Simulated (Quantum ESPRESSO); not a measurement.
**ZrO2 (Cubic zirconia): phonons by linear response**

How does ZrO2 (Cubic zirconia) vibrate, and is this structure a minimum?

Program: Quantum ESPRESSO 7.5. Level of theory: DFT LDA, scalar-relativistic, plane waves, PseudoDojo norm-conserving pseudopotentials. Results are calculated unless marked as measured.

The database entry behind the starting cell differs from later determinations by our own check (about 0.5 % short), so it need not match the best structure at ambient conditions.

### Step 1. The structure

It takes space group Fm-3m (No. 225, cubic). Conventional cell: a = 5.070 Å, b = 5.070 Å, c = 5.070 Å, α = 90.00°, β = 90.00°, γ = 90.00°. Zr has 8 O at 2.20 Å nearest. Nearest to O lie 4 Zr at 2.20 Å. Farther neighbours and most contacts between anions are not listed.

Coordinates:

```
CELL_PARAMETERS angstrom
-2.53500 0.00000 2.53500
0.00000 2.53500 2.53500
-2.53500 2.53500 0.00000
ATOMIC_POSITIONS crystal
Zr 0.00000 0.00000 0.00000
O 0.75000 0.75000 0.75000
O 0.25000 0.25000 0.25000
```

### Step 2. A probe with smearing

A cheap run with smearing and empty bands tells whether the crystal has a gap, which decides between fixed occupations and smearing later on.

File probe.in:

```
&CONTROL
  calculation = 'scf'
  prefix      = 'x'
  outdir      = './tmp'
  pseudo_dir  = './pseudo'
  tprnfor     = .true.
  tstress     = .true.
  verbosity   = 'high'
/
&SYSTEM
  ibrav       = 2
  celldm(1)   = 9.58091145
  nat         = 3
  ntyp        = 2
  ecutwfc     = 84.0
  occupations = 'smearing'
  smearing    = 'gaussian'
  degauss     = 0.01
/
&ELECTRONS
  conv_thr         = 1.0d-07
  mixing_beta      = 0.7
  electron_maxstep = 100
/
ATOMIC_SPECIES
 Zr     91.2240  Zr.upf
 O      15.9990  O.upf
ATOMIC_POSITIONS crystal
 Zr     0.000000000   0.000000000   0.000000000
 O      0.750000000   0.750000000   0.750000000
 O      0.250000000   0.250000000   0.250000000
K_POINTS automatic
 6 6 6 0 0 0
```

Run with:

```
OMP_NUM_THREADS=1 mpirun -n 4 pw.x -nk 4 -in probe.in > probe.out
```

The log of the run:

```text
[banners, grids, parts of the stress and lines that vanish by symmetry left out]
Program PWSCF v.7.5
     bravais-lattice index     =            2
     lattice parameter (alat)  =       9.5809  a.u.
[...]
kinetic-energy cutoff     =      84.0000  Ry
     charge density cutoff     =     336.0000  Ry
     scf convergence threshold =      1.0E-07
[...]
Exchange-correlation= SLA  PW   NOGX NOGC
                           (   1   4   0   0   0   0   0)
[...]
48 Sym. Ops., with inversion, found
[...]
(     0          1          0      )
                  (     0          0          1      )
[...]
(  0.0000000  1.0000000  0.0000000 )
                  (  0.0000000  0.0000000  1.0000000 )
[...]
(     1          0         -1      )
                  (     0          0         -1      )
[...]
(     0          1         -1      )
                  (     0          1          0      )
[...]
( -1.0000000  0.0000000  0.0000000 )
                  (  0.0000000  1.0000000  0.0000000 )
[...]
number of k points=    16  Gaussian smearing, width (Ry)=  0.0100
[...]
End of self-consistent calculation
[...]
the Fermi energy is    13.5526 ev
!    total energy              =    -167.85904884 Ry
[...]
convergence has been achieved in  11 iterations
[...]
atom    1 type  1   force =     0.00000000   -0.00000000    0.00000000
     atom    2 type  2   force =     0.00000000    0.00000000   -0.00000000
     atom    3 type  2   force =     0.00000000    0.00000000    0.00000000
[...]
Total force =     0.000000     Total SCF correction =     0.000000
[...]
total   stress  (Ry/bohr**3)                   (kbar)     P=      -70.07
[...]
XML data file, charge density, pseudopotentials, collected wavefunctions

   JOB DONE.
```

The job ended after 2.3 s (4 MPI ranks of AMD EPYC 9R45, shared host; 8.3 s of CPU time).

Numbers from this step:

- volume per atom: 10.86 Å³
- pressure: -7.007 GPa
- gap on the k-mesh: 3.286 eV

A gap of 3.3 eV opens on this mesh, so the crystal is taken as an insulator; the start stands at -7.0 GPa.

### Step 3. Relaxing the cell and atoms

The relaxation runs at a cutoff a fifth above that of the response, since stress converges more slowly with the basis than frequencies do. Forces and stress are brought to rest with tight thresholds.

File relax.in:

```
&CONTROL
  calculation   = 'vc-relax'
  prefix        = 'x'
  outdir        = './tmp'
  pseudo_dir    = './pseudo'
  tprnfor       = .true.
  tstress       = .true.
  forc_conv_thr = 2.0d-05
  etot_conv_thr = 1.0d-07
  nstep         = 40
/
&SYSTEM
  ibrav       = 2
  celldm(1)   = 9.58091145
  nat         = 3
  ntyp        = 2
  ecutwfc     = 101
  occupations = 'fixed'
  nbnd        = 14
/
&ELECTRONS
  conv_thr         = 1.0d-11
  mixing_beta      = 0.7
  electron_maxstep = 100
/
&IONS
/
&CELL
  press_conv_thr = 0.2
/
ATOMIC_SPECIES
 Zr     91.2240  Zr.upf
 O      15.9990  O.upf
ATOMIC_POSITIONS crystal
 Zr     0.000000000   0.000000000   0.000000000
 O      0.750000000   0.750000000   0.750000000
 O      0.250000000   0.250000000   0.250000000
K_POINTS automatic
 8 8 8 0 0 0
```

Run with:

```
OMP_NUM_THREADS=1 mpirun -n 4 pw.x -nk 4 -in relax.in > relax.out
```

The log of the run:

```text
[banners, grids, parts of the stress and lines that vanish by symmetry left out]
[banner, memory and clock lines left out]
Program PWSCF v.7.5

[...]
kinetic-energy cutoff     =     101.0000  Ry
     charge density cutoff     =     404.0000  Ry
     scf convergence threshold =      1.0E-11
[...]
energy convergence thresh.=      1.0E-07
     force convergence thresh. =      2.0E-05
     press convergence thresh. =      2.0E-01
     Exchange-correlation= SLA  PW   NOGX NOGC
                           (   1   4   0   0   0   0   0)
[...]
48 Sym. Ops., with inversion, found
[...]
number of k points=    29
[...]
End of self-consistent calculation
[...]
highest occupied, lowest unoccupied level (ev):    12.0502   15.3362
!    total energy              =    -167.85909392 Ry
[...]
convergence has been achieved in  13 iterations
[...]
atom    1 type  1   force =     0.00000000    0.00000000    0.00000000
     atom    2 type  2   force =    -0.00000000   -0.00000000    0.00000000
     atom    3 type  2   force =    -0.00000000   -0.00000000   -0.00000000
     Total force =     0.000000     Total SCF correction =     0.000000
[...]
total   stress  (Ry/bohr**3)                   (kbar)     P=      -69.57
[...]
number of bfgs steps    =   0
[...]
CELL_PARAMETERS (alat=  9.58091145)
[...]
ATOMIC_POSITIONS (crystal)
Zr               0.0000000000        0.0000000000        0.0000000000
O                0.7500000000        0.7500000000        0.7500000000
O                0.2500000000        0.2500000000        0.2500000000
[...]
New effective cutoffs (rho, wfc):  413.56  103.42
[...]
End of self-consistent calculation
[...]
highest occupied, lowest unoccupied level (ev):    12.6494   16.0293
!    total energy              =    -167.86037606 Ry
[...]
convergence has been achieved in  10 iterations
[...]
atom    1 type  1   force =     0.00000000    0.00000000   -0.00000000
     atom    2 type  2   force =    -0.00000000    0.00000000   -0.00000000
     atom    3 type  2   force =     0.00000000   -0.00000000    0.00000000
     Total force =     0.000000     Total SCF correction =     0.000000
[...]
total   stress  (Ry/bohr**3)                   (kbar)     P=       23.53
[...]
number of bfgs steps    =   1
[...]
CELL_PARAMETERS (alat=  9.58091145)
[...]
ATOMIC_POSITIONS (crystal)
Zr              -0.0000000000        0.0000000000        0.0000000000
[...]
New effective cutoffs (rho, wfc):  411.12  102.81
[...]
End of self-consistent calculation
[...]
highest occupied, lowest unoccupied level (ev):    12.4982   15.8549
!    total energy              =    -167.86051993 Ry
[...]
convergence has been achieved in  10 iterations
[...]
atom    1 type  1   force =     0.00000000   -0.00000000    0.00000000
     atom    2 type  2   force =     0.00000000    0.00000000   -0.00000000
     atom    3 type  2   force =     0.00000000    0.00000000    0.00000000
     Total force =     0.000000     Total SCF correction =     0.000000
[...]
total   stress  (Ry/bohr**3)                   (kbar)     P=       -1.02
[...]
number of bfgs steps    =   2
[...]
CELL_PARAMETERS (alat=  9.58091145)
[...]
ATOMIC_POSITIONS (crystal)
[...]
New effective cutoffs (rho, wfc):  411.22  102.83
[...]
End of self-consistent calculation
[...]
highest occupied, lowest unoccupied level (ev):    12.5045   15.8622
!    total energy              =    -167.86052021 Ry
[...]
convergence has been achieved in   8 iterations
[...]
atom    1 type  1   force =    -0.00000000   -0.00000000    0.00000000
     atom    2 type  2   force =     0.00000000    0.00000000    0.00000000
     atom    3 type  2   force =    -0.00000000   -0.00000000   -0.00000000
     Total force =     0.000000     Total SCF correction =     0.000000
[...]
total   stress  (Ry/bohr**3)                   (kbar)     P=       -0.01
[...]
number of bfgs steps    =   3
[...]
small trust_radius: resetting bfgs history
[...]
CELL_PARAMETERS (alat=  9.58091145)
[...]
ATOMIC_POSITIONS (crystal)
[...]
New effective cutoffs (rho, wfc):  411.22  102.83
[...]
End of self-consistent calculation
[...]
highest occupied, lowest unoccupied level (ev):    12.5046   15.8623
!    total energy              =    -167.86052021 Ry
[...]
convergence has been achieved in   2 iterations
[...]
atom    1 type  1   force =     0.00000000    0.00000000   -0.00000000
     atom    2 type  2   force =     0.00000000    0.00000000    0.00000000
     atom    3 type  2   force =     0.00000000    0.00000000    0.00000000
     Total force =     0.000000     Total SCF correction =     0.000000
[...]
total   stress  (Ry/bohr**3)                   (kbar)     P=        0.01
[...]
bfgs converged in   5 scf cycles and   4 bfgs steps
[...]
End of BFGS Geometry Optimization
     Final enthalpy           =    -167.8605202055 Ry
     File ./tmp/x.bfgs deleted, as requested
[...]
CELL_PARAMETERS (alat=  9.58091145)
[...]
ATOMIC_POSITIONS (crystal)
[...]
O                0.7500000000        0.7500000000        0.7500000000
O                0.2500000000        0.2500000000        0.2500000000
[...]
Final scf calculation at the relaxed structure.
[...]
kinetic-energy cutoff     =     101.0000  Ry
     charge density cutoff     =     404.0000  Ry
     scf convergence threshold =      1.0E-13
[...]
press convergence thresh. =      2.0E-01
     Exchange-correlation= SLA  PW   NOGX NOGC
                           (   1   4   0   0   0   0   0)
[...]
48 Sym. Ops., with inversion, found
[...]
number of k points=    29
[...]
End of self-consistent calculation
[...]
highest occupied, lowest unoccupied level (ev):    12.5046   15.8623
!    total energy              =    -167.86051742 Ry
[...]
convergence has been achieved in  24 iterations
[...]
atom    1 type  1   force =     0.00000000    0.00000000    0.00000000
     atom    2 type  2   force =    -0.00000000    0.00000000   -0.00000000
     atom    3 type  2   force =    -0.00000000   -0.00000000    0.00000000
     Total force =     0.000000     Total SCF correction =     0.000000
[...]
total   stress  (Ry/bohr**3)                   (kbar)     P=        0.01
[...]
XML data file, charge density, pseudopotentials, collected wavefunctions
```

It took 21 s on 4 MPI ranks.

Relaxation path:

```csv
step,energy less that of the first step (eV),largest force (eV/Å),pressure (GPa),volume (Å³)
1,0.0000,0.0000,-6.96,32.58
2,-0.0174,0.0000,2.35,31.44
3,-0.0194,0.0000,-0.10,31.72
4,-0.0194,0.0000,0.00,31.71
5,-0.0194,0.0000,0.00,31.71
6,-0.0194,0.0000,0.00,31.71
```

```csv
"conventional cell, symmetrised",before,after,change
a (Å),5.070,5.024,-0.9 %
b (Å),5.070,5.024,-0.9 %
c (Å),5.070,5.024,-0.9 %
volume (Å³/atom),10.86,10.57,-2.7 %
```

The relaxed structure:

```xyz
3
Lattice="-2.5122 0.0000 2.5122 0.0000 2.5122 2.5122 -2.5122 2.5122 0.0000" Properties=species:S:1:pos:R:3 pbc="T T T"
Zr    0.0000    0.0000    0.0000
O    -3.7682    3.7682    3.7682
O    -1.2561    1.2561    1.2561
```

The last row of the table of steps is pw.x's closing run on a basis chosen anew for the final cell, so its energy can jump.

This step gave:

- volume per atom: 10.57 Å³
- pressure: 0.001 GPa
- gap on the k-mesh: 3.358 eV

The volume changes by -2.7 % from the cell with which this run began.

### Step 4. Self-consistent run for the response

The response is built on this ground state, so it is converged far tighter than an energy would need. With a gap, occupations are fixed, which also allows the response to an electric field.

File scf.in:

```
&CONTROL
  calculation = 'scf'
  prefix      = 'x'
  outdir      = './tmp'
  pseudo_dir  = './pseudo'
  tprnfor     = .true.
  tstress     = .true.
/
&SYSTEM
  ibrav       = 2
  celldm(1)   = 9.49455726
  nat         = 3
  ntyp        = 2
  ecutwfc     = 84.0
  occupations = 'fixed'
  nbnd        = 14
/
&ELECTRONS
  conv_thr         = 1.0d-12
  mixing_beta      = 0.7
  electron_maxstep = 100
/
ATOMIC_SPECIES
 Zr     91.2240  Zr.upf
 O      15.9990  O.upf
ATOMIC_POSITIONS crystal
 Zr     0.000000000   0.000000000   0.000000000
 O      0.750000000   0.750000000   0.750000000
 O      0.250000000   0.250000000   0.250000000
K_POINTS automatic
 8 8 8 0 0 0
```

Run with:

```
OMP_NUM_THREADS=1 mpirun -n 4 pw.x -nk 4 -in scf.in > scf.out
```

The log of the run:

```text
[banners, grids, parts of the stress and lines that vanish by symmetry left out]
[banner, memory and clock lines left out]
Program PWSCF v.7.5

[...]
kinetic-energy cutoff     =      84.0000  Ry
     charge density cutoff     =     336.0000  Ry
     scf convergence threshold =      1.0E-12
[...]
Exchange-correlation= SLA  PW   NOGX NOGC
                           (   1   4   0   0   0   0   0)
[...]
48 Sym. Ops., with inversion, found
[...]
number of k points=    29
[...]
End of self-consistent calculation
[...]
highest occupied, lowest unoccupied level (ev):    12.5046   15.8623
!    total energy              =    -167.86047479 Ry
[...]
convergence has been achieved in  16 iterations
[...]
atom    1 type  1   force =    -0.00000000   -0.00000000   -0.00000000
     atom    2 type  2   force =     0.00000000   -0.00000000    0.00000000
     atom    3 type  2   force =    -0.00000000    0.00000000   -0.00000000
     Total force =     0.000000     Total SCF correction =     0.000000
[...]
total   stress  (Ry/bohr**3)                   (kbar)     P=       -0.43
[...]
XML data file, charge density, pseudopotentials, collected wavefunctions
```

It took 4 s on 4 MPI ranks; 15 s of CPU time.

This step gave:

```yaml
pressure: -0.04300 GPa
```

The cell stands at -0.043 GPa, close enough for phonons.

(Part 1 of 3 ends here.)

[Host names and launcher messages were left out of these logs when they were recorded.]

[Logs are printed without paths, hosts, clocks, repeated set-up lines and the standing remarks that a program may print on its own settings, such as how far it seeks lower states.]

[Hosts, paths, dates, database ids (printed as entryN), source tags and the programs' standing remarks are cut or masked in the printed files.]
